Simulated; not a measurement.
**Band gap of BaSrYNbO6 (F-43m) from density functionals to GW**

Which level of theory is worth its cost for the gap of BaSrYNbO6 (F-43m)?

Main program and level: unnamed code; density functionals, hybrids and G0W0, plane waves, PAW.

## (1) Starting point

Symmetry: F-43m, No. 216, cubic system. The conventional cell has a = 8.505 Å, b = 8.505 Å, c = 8.505 Å, α = 90.00°, β = 90.00°, γ = 90.00°. Nearest to Ba lie 12 O at 3.01 Å. Sr has 12 O at 3.01 Å nearest. Nearest to Y lie 6 O at 2.24 Å. Nb has 6 O at 2.02 Å nearest. Nearest to O lie 1 Nb at 2.02 Å and 1 Y at 2.24 Å and 2 Ba at 3.01 Å and 2 Sr at 3.01 Å. Farther neighbours and most contacts between anions are not listed.

The cell and positions are those that the Materials Project relaxed with its own functionals (PBE, PBE+U or r2SCAN), kept fixed. At the settings of the band run the largest force is still 0.29 eV/Å. Spin-orbit coupling is left out unless a step names it.

## (2) LDA on the 6×6×6 mesh

This step: DFT, LDA, plane waves, PAW; PAW set soft_1.

File input.yaml:

```yaml
crystal:
  lattice:
    - [0.0, 4.25246443, 4.25246443]
    - [4.25246443, 0.0, 4.25246443]
    - [4.25246443, 4.25246443, 0.0]
  atoms:
    - { symbol: Ba, position: [0.25, 0.25, 0.25] }
    - { symbol: Sr, position: [0.75, 0.75, 0.75] }
    - { symbol: "Y", position: [0.5, 0.5, 0.5] }
    - { symbol: Nb, position: [0.0, 0.0, 0.0] }
    - { symbol: O, position: [0.76289763, 0.23710237, 0.23710237] }
    - { symbol: O, position: [0.23710237, 0.76289763, 0.76289763] }
    - { symbol: O, position: [0.76289763, 0.76289763, 0.23710237] }
    - { symbol: O, position: [0.23710237, 0.23710237, 0.76289763] }
    - { symbol: O, position: [0.23710237, 0.76289763, 0.23710237] }
    - { symbol: O, position: [0.76289763, 0.23710237, 0.76289763] }
kpoints:
  mp_grid: { grid: [6, 6, 6] }
  band_path:
    path:
      - [0.0, 0.0, 0.0]
      - [-0.5, -0.5, 0.0]
      - [-0.375, -0.375, 0.25]
      - [-0.375, 0.0, 0.375]
      - [0.0, 0.0, 0.5]
      - [-0.5, -0.25, 0.25]
    npoints: 1
hamiltonian:
  xc: lda
  pseudopotentials: { kind: paw, paw: { folder: soft_1 }, xc_functional: pbe }
scf:
  occupations: { method: fixed }
  n_extra_bands: 7
output:
  eigenvalues: true
  forces: true
  stress: true
  write_density: true
  write_potential: true
  elf: true
  volumetric_format: npy
```

Command:

```sh
dft run input.yaml --threads 2 --pin off --max-ram 92160MiB --backend cuda --events-out ev --progress --plain --runs-dir out --devices 1 --max-vram 13GiB
```

Numbers of over 12 decimals in the logs are rounded to 6 here.

What it wrote:

```text
scf.n_extra_bands = 7 over 40 filled bands (N_el = 80.0): the run solves 47 bands
GPUs: using 1 of 1 available (devices: 1).
Engine: dft, x86_64-unknown-linux-gnu
Pseudopotentials: kind: paw
Pseudopotential: Ba, paw, valence charge 10, recommended cutoff 420 eV (normal), soft_1/Ba.paw
Pseudopotential: Sr, paw, valence charge 10, recommended cutoff 420 eV (normal), soft_1/Sr.paw
Pseudopotential: Y, paw, valence charge 11, recommended cutoff 420 eV (normal), soft_1/Y.paw
Pseudopotential: Nb, paw, valence charge 13, recommended cutoff 420 eV (normal), soft_1/Nb.paw
Pseudopotential: O, paw, valence charge 6, recommended cutoff 420 eV (normal), soft_1/O.paw
Functional definition: SPW92
  exchange = slater_x
  correlation = pw_c
device memory: the entry about to start is reckoned to put 3.2 GiB on a device that reports 37.5 GiB free (of which the cap on the GPU budget leaves the run 13.0 GiB)
GPU FFT provider: cuFFT
GPU libraries: cuBLAS 13.8.2, cuFFT 12.4.0, cuSOLVER 12.3.4
Crystal: 10 atoms, lattice volume = 153.798 Å³
Basis set: ecut = 420 eV, 2975 PW (Γ)
Bands: 47, of which v1, the nominal top of the filled ones, is band 40 counted from 1 (39 counted from 0)
Symmetry: 24 space group operations
Space group: F-43m (ITA 216), of the structure as read, at distance tolerance 5.4e-5 Å
k-points: 16 of 216 (time reversal used)
Non-local potential: Ba, projectors of the file, l = 0: 3, l = 1: 2, l = 2: 2, l = 3: 2
Non-local potential: Sr, projectors of the file, l = 0: 3, l = 1: 2, l = 2: 2
Non-local potential: Y, projectors of the file, l = 0: 3, l = 1: 2, l = 2: 2, l = 3: 1
Non-local potential: Nb, projectors of the file, l = 0: 3, l = 1: 2, l = 2: 2, l = 3: 1
Non-local potential: O, projectors of the file, l = 0: 2, l = 1: 2, l = 2: 1
PAW form: soft (Blöchl's): semilocal exchange-correlation on the pseudo side does not see the compensation charge
PAW frozen core: Ba, regenerated for the run's functional, and the local potential with it (the file was generated under x = pbe(κ = 0.804, μ = 0.219515), c = pbe(β = 0.066725))
PAW frozen core: Sr, regenerated for the run's functional, and the local potential with it (the file was generated under x = pbe(κ = 0.804, μ = 0.219515), c = pbe(β = 0.066725))
PAW frozen core: Y, regenerated for the run's functional, and the local potential with it (the file was generated under x = pbe(κ = 0.804, μ = 0.219515), c = pbe(β = 0.066725))
PAW frozen core: Nb, regenerated for the run's functional, and the local potential with it (the file was generated under x = pbe(κ = 0.804, μ = 0.219515), c = pbe(β = 0.066725))
PAW frozen core: O, regenerated for the run's functional, and the local potential with it (the file was generated under x = pbe(κ = 0.804, μ = 0.219515), c = pbe(β = 0.066725))
PAW one-centre angular grid: Ba, 194 points (default); XC on 64 Gauss nodes
PAW one-centre angular grid: Sr, 110 points (default); XC on 64 Gauss nodes
PAW one-centre angular grid: Y, 590 points (default); XC on 64 Gauss nodes
PAW one-centre angular grid: Nb, 590 points (default); XC on 64 Gauss nodes
PAW one-centre angular grid: O, 110 points (default); XC on 64 Gauss nodes
Initial density: superposition of atomic densities (chi_scale 0.1, normalization cell, long waves kept (reshape's long-wave potential 0.00 eV rms))
Initial wavefunctions: pseudopotential atomic-orbital guess
GPU buffer pool allocated for 91125 grid points (all kernels)
GPU transforms: local potential and band sums: pruned to the plane-wave sphere, on 45×45×45
Functional: x = slater, c = lda
SCF iter   1: F=—  HF=-20763.511888 eV  |F-HF|=—  |Δ(HF+E_count)|=         —  Δρ=6.67e-2  dr2=1.30e1  ethr=3.10e-3  ⟨swp⟩=6.7  Hψ=3008  notcnv=0  defer=63
preconditioner: auto → Resta (q_TF=auto, 2.447 Å⁻¹)  ε∞=4.3  [insulator: Δε(μ)=3.043 eV  Ē_g=13.356 eV  n_scr=26 (ndim 8)  ℏωp=24.3 eV  f_vac=0.000  ε∞_Penn≈4.3]
SCF iter   2: F=—  HF=-20760.436829 eV  |F-HF|=—  |Δ(HF+E_count)|=    3.08e0  Δρ=2.67e-2  dr2=1.39e0  ethr=3.10e-3  ⟨swp⟩=4.0  Hψ=1692  notcnv=0  defer=66
SCF iter   3: F=—  HF=-20760.201579 eV  |F-HF|=—  |Δ(HF+E_count)|=   2.35e-1  Δρ=1.30e-2  dr2=2.32e-1  ethr=1.74e-3  ⟨swp⟩=3.5  Hψ=1247  notcnv=0  defer=69
SCF iter   4: F=—  HF=-20760.178221 eV  |F-HF|=—  |Δ(HF+E_count)|=   2.34e-2  Δρ=8.25e-3  dr2=1.11e-1  ethr=2.90e-4  ⟨swp⟩=3.6  Hψ=1503  notcnv=0  defer=70
SCF iter   5: F=—  HF=-20760.158150 eV  |F-HF|=—  |Δ(HF+E_count)|=   2.01e-2  Δρ=1.53e-3  dr2=3.92e-3  ethr=1.39e-4  ⟨swp⟩=2.1  Hψ=1107  notcnv=0  defer=71
SCF iter   6: F=—  HF=-20760.158068 eV  |F-HF|=—  |Δ(HF+E_count)|=   8.23e-5  Δρ=6.49e-4  dr2=1.27e-3  ethr=4.90e-6  ⟨swp⟩=3.0  Hψ=1400  notcnv=0  defer=73
SCF iter   7: F=—  HF=-20760.157841 eV  |F-HF|=—  |Δ(HF+E_count)|=   2.26e-4  Δρ=1.28e-4  dr2=4.81e-5  ethr=1.59e-6  ⟨swp⟩=2.0  Hψ=1054  notcnv=0  defer=72
SCF iter   8: F=—  HF=-20760.157867 eV  |F-HF|=—  |Δ(HF+E_count)|=   2.58e-5  Δρ=1.46e-5  dr2=8.38e-7  ethr=6.02e-8  ⟨swp⟩=2.1  Hψ=1009  notcnv=0  defer=66
SCF iter   9: F=-20760.157867 eV  HF=-20760.157867 eV  |F-HF|=1.38e-8  |Δ(HF+E_count)|=   1.17e-7  Δρ=3.49e-6  dr2=3.00e-8  ethr=1.25e-10  ⟨swp⟩=24.1  Hψ=8222  notcnv=0
SCF 1 converged in 9 iterations: F = -20760.157867 eV  dr2 = 3.00e-8
[...]
device memory: the entry about to start is reckoned to put 2.2 GiB on a device that reports 37.5 GiB free (of which the cap on the GPU budget leaves the run 13.0 GiB)
NSCF: frozen V_eff on 6 k-points
SCF converged after 9 iterations
Free energy (F): -20760.157867 eV
Harris-Foulkes:  -20760.157867 eV  (|F-HF|=1.38e-8)
Internal energy: -20760.157867 eV  (E = F + TS)
E sigma→0 (E₀):  -20760.157867 eV
Fermi energy:    8.267410 eV
--- Per-component energies (eV) ---
  E_band       = -353.281256
  E_kinetic    = 2081.202619
  E_local      = -4539.007887  (includes V_loc(G=0)·N_el)
  E_nonlocal   = 779.267427
  E_hartree    = 1536.016607
  E_xc         = -1136.687977
  E_vxc        = -1235.715586  (∫ρ·V_xc dr)
  E_paw        = -14213.550714  (= ΣΔE_a)
  E_vpaw       = -511.069995  (= ΣTr[D̂ρ^β])
  E_aug_tail   = 0.004663  (compensation charges beyond the density's cutoff)
  E_ewald      = -5269.316067
  E_core_change = 1.913462  (= ΣΔE_core)
  E_smearing   = -0.000000  (= −TS)
  E_closure    = -0.000000  (closes the sum)
  Σ components = -20760.157867   (vs F -20760.157867, Δ=0.00e0)
--- Forces (eV/Å), atoms counted from 1 ---
  atom   1  Ba    -0.00000000     0.00000000     0.00000000
  atom   2  Sr     0.00000000    -0.00000000     0.00000000
  atom   3  Y      0.00000000    -0.00000000    -0.00000000
  atom   4  Nb     0.00000000    -0.00000000     0.00000000
  atom   5  O     -0.45309866    -0.00000000     0.00000000
  atom   6  O      0.45309866     0.00000000     0.00000000
  atom   7  O     -0.00000000     0.00000000     0.45309866
  atom   8  O      0.00000000    -0.00000000    -0.45309866
  atom   9  O      0.00000000    -0.45309866    -0.00000000
  atom  10  O     -0.00000000     0.45309866     0.00000000
  max |Σ_I F_I| component: 1.71e-16 eV/Å
--- Stress (GPa, compression-positive) ---
      -10.930610       0.000000      -0.000000
        0.000000     -10.930610       0.000000
       -0.000000       0.000000     -10.930610
  P = ⅓ Tr σ = -10.9306 GPa (-109.306 kbar)
--- Band table (eV; the first three rows and the last of 16) ---
  k-point 0: bands = [... 36 lower, 7.9603, 8.2674, 8.2674, 8.2674, 11.1328, 11.1328, 11.1328, 12.6783, ... 3 higher]
  k-point 1: bands = [... 36 lower, 7.7813, 8.1293, 8.1293, 8.2018, 11.3294, 11.3763, 11.3763, 13.0828, ... 3 higher]
  k-point 2: bands = [... 36 lower, 7.5011, 7.8530, 7.8530, 8.0354, 11.7623, 11.8107, 11.8107, 13.8368, ... 3 higher]
  k-point 15: bands = [... 36 lower, 7.4925, 7.5162, 7.6612, 8.0500, 11.5819, 12.2377, 12.5231, 14.5292, ... 3 higher]
```

Run time: 14 s. Hardware: 1 × NVIDIA H100 80GB HBM3 (shared by 6 runs) with 2 threads of AMD EPYC 7R13 (Zen 3), shared host; peak memory 1 GiB.

In the SCF lines HF is the Harris–Foulkes energy and dr2 the Hartree energy of the density residual, in eV; the loop may stop once dr2 is under the threshold and the program's other checks hold. Hψ counts applications of the Hamiltonian.

This step gave:

- pressure: -10.93 GPa
- gap: 2.865 eV
- valence top at: Γ
- conduction bottom at: Γ
- least direct gap: 2.865 eV

The gap is direct, at Γ. The pressure of -11 GPa says that this functional would shrink the cell; it is kept.

## (3) PBEsol on the 6×6×6 mesh

This step: DFT, PBEsol, plane waves, PAW; PAW set soft_1.

Changes to input.yaml since step 2:

```diff
@@ -28,3 +28,3 @@
 hamiltonian:
-  xc: lda
+  xc: pbesol
   pseudopotentials: { kind: paw, paw: { folder: soft_1 }, xc_functional: pbe }
@@ -37,5 +37 @@
   stress: true
-  write_density: true
-  write_potential: true
-  elf: true
-  volumetric_format: npy
```

What it wrote:

```text
[...]
GPUs: using 1 of 1 available (devices: 1).
[...]
GPU FFT provider: cuFFT
GPU libraries: cuBLAS 13.8.2, cuFFT 12.4.0, cuSOLVER 12.3.4
Crystal: 10 atoms, lattice volume = 153.798 Å³
Basis set: ecut = 420 eV, 2975 PW (Γ), exchange–correlation on 90×90×90 points (8 copies of the dense FFT grid, shifted against one another)
Bands: 47, of which v1, the nominal top of the filled ones, is band 40 counted from 1 (39 counted from 0)
Symmetry: 24 space group operations
[...]
k-points: 16 of 216 (time reversal used)
[...]
GPU buffer pool allocated for 91125 grid points (all kernels)
[...]
SCF iter   1: F=—  HF=-21029.684863 eV  |F-HF|=—  |Δ(HF+E_count)|=         —  Δρ=6.67e-2  dr2=1.29e1  ethr=3.10e-3  ⟨swp⟩=6.6  Hψ=3153  notcnv=0  defer=63
[...]
atom   5  O     -0.37340896    -0.00000000     0.00000000
  atom   6  O      0.37340896     0.00000000     0.00000000
  atom   7  O     -0.00000000     0.00000000     0.37340896
  atom   8  O      0.00000000    -0.00000000    -0.37340896
  atom   9  O      0.00000000    -0.37340896    -0.00000000
  atom  10  O     -0.00000000     0.37340896     0.00000000
  max |Σ_I F_I| component: 1.11e-16 eV/Å
--- Stress (GPa, compression-positive) ---
       -7.219996       0.000000      -0.000000
        0.000000      -7.219996       0.000000
       -0.000000       0.000000      -7.219996
  P = ⅓ Tr σ = -7.2200 GPa (-72.200 kbar)
--- Band table (eV; the first three rows and the last of 16) ---
  k-point 0: bands = [... 36 lower, 8.2017, 8.5073, 8.5073, 8.5073, 11.4012, 11.4012, 11.4012, 12.9838, ... 3 higher]
  k-point 1: bands = [... 36 lower, 8.0216, 8.3696, 8.3696, 8.4419, 11.5972, 11.6429, 11.6429, 13.3889, ... 3 higher]
  k-point 2: bands = [... 36 lower, 7.7420, 8.0939, 8.0939, 8.2759, 12.0280, 12.0748, 12.0748, 14.1361, ... 3 higher]
  k-point 15: bands = [... 36 lower, 7.7349, 7.7594, 7.9038, 8.2909, 11.8488, 12.4996, 12.7819, 14.7697, ... 3 higher]
[key lines of the parts left out:]
SCF converged after 9 iterations
Free energy (F): -21026.595446 eV
Fermi energy:    8.507289 eV
```

Wall time 13 s (1 × NVIDIA H100 80GB HBM3 (shared by 6 runs) with 2 threads); peak memory 0.99 GiB.

This step gave:

```yaml
pressure: -7.220 GPa
gap: 2.894 eV
valence_top_at: Γ
conduction_bottom_at: Γ
least_direct_gap: 2.894 eV
```

The gap stands +0.03 eV against LDA.

## (4) PBE on the 6×6×6 mesh

This step: DFT, PBE, plane waves, PAW; PAW set soft_1.

Changes to input.yaml since step 3:

```diff
@@ -20,14 +20,10 @@
     path:
-      - [0.0, 0.0, 0.0]
-      - [-0.5, -0.5, 0.0]
-      - [-0.375, -0.375, 0.25]
-      - [-0.375, 0.0, 0.375]
-      - [0.0, 0.0, 0.5]
-      - [-0.5, -0.25, 0.25]
-    npoints: 1
+      - [[0.0, 0.0, 0.0], [-0.5, -0.5, 0.0], [-0.375, -0.375, 0.25]]
+      - [[-0.375, 0.0, 0.375], [0.0, 0.0, 0.0], [0.0, 0.0, 0.5], [-0.5, -0.25, 0.25], [-0.5, -0.5, 0.0]]
+    npoints: 10
 hamiltonian:
-  xc: pbesol
-  pseudopotentials: { kind: paw, paw: { folder: soft_1 }, xc_functional: pbe }
+  xc: pbe
+  pseudopotentials: { kind: paw, paw: { folder: soft_1 } }
 scf:
-  occupations: { method: fixed }
+  occupations: { method: fermi_dirac, width: 0.02 }
   n_extra_bands: 7
@@ -37 +33,5 @@
   stress: true
+  write_density: true
+  write_potential: true
+  elf: true
+  volumetric_format: npy
```

What it wrote:

```text
[...]
GPUs: using 1 of 1 available (devices: 1).
[...]
GPU FFT provider: cuFFT
GPU libraries: cuBLAS 13.8.2, cuFFT 12.4.0, cuSOLVER 12.3.4
Crystal: 10 atoms, lattice volume = 153.798 Å³
Basis set: ecut = 420 eV, 2975 PW (Γ), exchange–correlation on 90×90×90 points (8 copies of the dense FFT grid, shifted against one another)
[...]
k-point 0: bands = [... 36 lower, 8.3551, 8.6600, 8.6600, 8.6600, 11.6177, 11.6177, 11.6177, 13.2994, ... 3 higher]
  k-point 1: bands = [... 36 lower, 8.1776, 8.5254, 8.5254, 8.5958, 11.8083, 11.8517, 11.8517, 13.6627, ... 3 higher]
  k-point 2: bands = [... 36 lower, 7.9071, 8.2549, 8.2549, 8.4327, 12.2264, 12.2714, 12.2714, 14.3527, ... 3 higher]
  k-point 15: bands = [... 36 lower, 7.8963, 7.9273, 8.0619, 8.4477, 12.0496, 12.6776, 12.9472, 14.9647, ... 3 higher]
[key lines of the parts left out:]
SCF converged after 10 iterations
Free energy (F): -21315.397457 eV
Fermi energy:    10.138026 eV
P = ⅓ Tr σ = -2.6584 GPa (-26.584 kbar)
```

It took 15 s on 1 × NVIDIA H100 80GB HBM3 (shared by 6 runs) with 2 threads; peak memory 1.1 GiB.

Numbers from this step:

```
pressure             : -2.658 GPa
gap                  : 2.958 eV
valence top at       : Γ
conduction bottom at : Γ
least direct gap     : 2.958 eV
```

The gap stands +0.09 eV against LDA.

## (5) PBE+SOC on the 6×6×6 mesh

Spin-orbit coupling can split or shift the edges; a non-collinear run measures by how much.

This step: DFT, PBE with spin-orbit coupling, plane waves, PAW; PAW set soft_1.

Changes to input.yaml since step 4:

```diff
@@ -20,11 +20,18 @@
     path:
-      - [[0.0, 0.0, 0.0], [-0.5, -0.5, 0.0], [-0.375, -0.375, 0.25]]
-      - [[-0.375, 0.0, 0.375], [0.0, 0.0, 0.0], [0.0, 0.0, 0.5], [-0.5, -0.25, 0.25], [-0.5, -0.5, 0.0]]
-    npoints: 10
+      - [0.0, 0.0, 0.0]
+      - [-0.5, -0.5, 0.0]
+      - [-0.375, -0.375, 0.25]
+      - [-0.375, 0.0, 0.375]
+      - [0.0, 0.0, 0.5]
+      - [-0.5, -0.25, 0.25]
+    npoints: 1
 hamiltonian:
   xc: pbe
-  pseudopotentials: { kind: paw, paw: { folder: soft_1 } }
+  pseudopotentials: { kind: paw_fr, paw: { folder: soft_1 } }
 scf:
-  occupations: { method: fermi_dirac, width: 0.02 }
-  n_extra_bands: 7
+  occupations: { method: fixed }
+  n_extra_bands: 14
+magnetization:
+  noncollinear: true
+  spin_orbit: true
 output:
@@ -33,5 +40 @@
   stress: true
-  write_density: true
-  write_potential: true
-  elf: true
-  volumetric_format: npy
```

What it wrote:

```text
[...]
GPUs: using 1 of 1 available (devices: 1).
[...]
non-collinear run that drives no moment, with spin-orbit: no starting moment large enough to seed its density (crystal.atoms[].spin), no starting occupations that ask for one, no magnetisation constraint and no magnetic field, so the semilocal B_xc is pinned to zero
[...]
k-point 1: bands = [... 76 lower, 8.5300, 8.5303, 8.5940, 8.5940, 11.7905, 11.7905, 11.8241, 11.8253, ... 10 higher]
  k-point 2: bands = [... 76 lower, 8.2648, 8.2653, 8.4304, 8.4304, 12.2046, 12.2046, 12.2420, 12.2435, ... 10 higher]
  k-point 15: bands = [... 76 lower, 8.0614, 8.0627, 8.4449, 8.4457, 12.0456, 12.0464, 12.6724, 12.6737, ... 10 higher]
[key lines of the parts left out:]
SCF converged after 10 iterations
Magnetization: |M| = 0.0000 μB,  M = (+0.0000, +0.0000, +0.0000) μB
Free energy (F): -21322.505377 eV
Fermi energy:    8.663270 eV
P = ⅓ Tr σ = -2.6642 GPa (-26.642 kbar)
```

Wall time 11 s (1 × NVIDIA H100 80GB HBM3 (shared by 6 runs) with 2 threads); peak memory 1.2 GiB; 8.5 s of CPU time.

This step gave:

| Property | Result |
| --- | --- |
| pressure | -2.664 GPa |
| gap | 2.929 eV |
| valence top at | Γ |
| conduction bottom at | Γ |
| least direct gap | 2.929 eV |

The gap stands −0.03 eV against PBE.

## (6) r2SCAN on the 6×6×6 mesh

The meta-GGA depends on the orbitals through the kinetic-energy density, which usually opens the gap somewhat.

This step: DFT, r2SCAN, plane waves, PAW; PAW set soft_1.

Changes to input.yaml since step 5:

```diff
@@ -28,10 +28,7 @@
 hamiltonian:
-  xc: pbe
-  pseudopotentials: { kind: paw_fr, paw: { folder: soft_1 } }
+  xc: r2scan
+  pseudopotentials: { kind: paw, paw: { folder: soft_1 } }
 scf:
   occupations: { method: fixed }
-  n_extra_bands: 14
-magnetization:
-  noncollinear: true
-  spin_orbit: true
+  n_extra_bands: 7
 output:
```

What it wrote:

```text
[...]
GPUs: using 1 of 1 available (devices: 1).
[...]
GPU FFT provider: cuFFT
GPU libraries: cuBLAS 13.8.2, cuFFT 12.4.0, cuSOLVER 12.3.4
Crystal: 10 atoms, lattice volume = 153.798 Å³
Basis set: ecut = 500 eV, 3839 PW (Γ), exchange–correlation on 180×180×180 points (64 copies of the dense FFT grid, shifted against one another)
[...]
k-point 0: bands = [... 36 lower, 8.0140, 8.3407, 8.3407, 8.3407, 11.7355, 11.7355, 11.7355, 13.5778, ... 3 higher]
  k-point 1: bands = [... 36 lower, 7.8375, 8.2074, 8.2074, 8.2747, 11.9218, 11.9601, 11.9601, 13.8667, ... 3 higher]
  k-point 2: bands = [... 36 lower, 7.5636, 7.9361, 7.9361, 8.1068, 12.3280, 12.3674, 12.3674, 14.5747, ... 3 higher]
  k-point 15: bands = [... 36 lower, 7.5521, 7.6063, 7.7199, 8.1278, 12.1471, 12.7585, 13.0202, 15.2619, ... 3 higher]
[key lines of the parts left out:]
SCF converged after 10 iterations
Free energy (F): -21372.497988 eV
Fermi energy:    8.340673 eV
P = ⅓ Tr σ = -5.4266 GPa (-54.266 kbar)
```

It took 8.4 s on 1 × NVIDIA H100 80GB HBM3 (shared by 6 runs) with 2 threads; peak memory 1.2 GiB.

This step gave:

```yaml
pressure: -5.427 GPa
gap: 3.395 eV
valence_top_at: Γ
conduction_bottom_at: Γ
least_direct_gap: 3.395 eV
```

The gap stands +0.53 eV against LDA.

(Part 1 of 2 ends here.)

[Paths, hosts, dates, memory and timing lines, banners, echoed tables and standing remarks are left out of the program output.]

[Logs are printed without paths, hosts, clocks, repeated set-up lines and the standing remarks that a program may print on its own settings, such as how far it seeks lower states.]

[Runs of the session that timed out or met a known fault of the program may be left out.]

[Cells called generated may have been cut or substituted from an entry of the Crystallography Open Database or the Materials Project.]

[Hosts, paths, dates, database ids (printed as entryN), source tags and the programs' standing remarks are cut or masked in the printed files.]
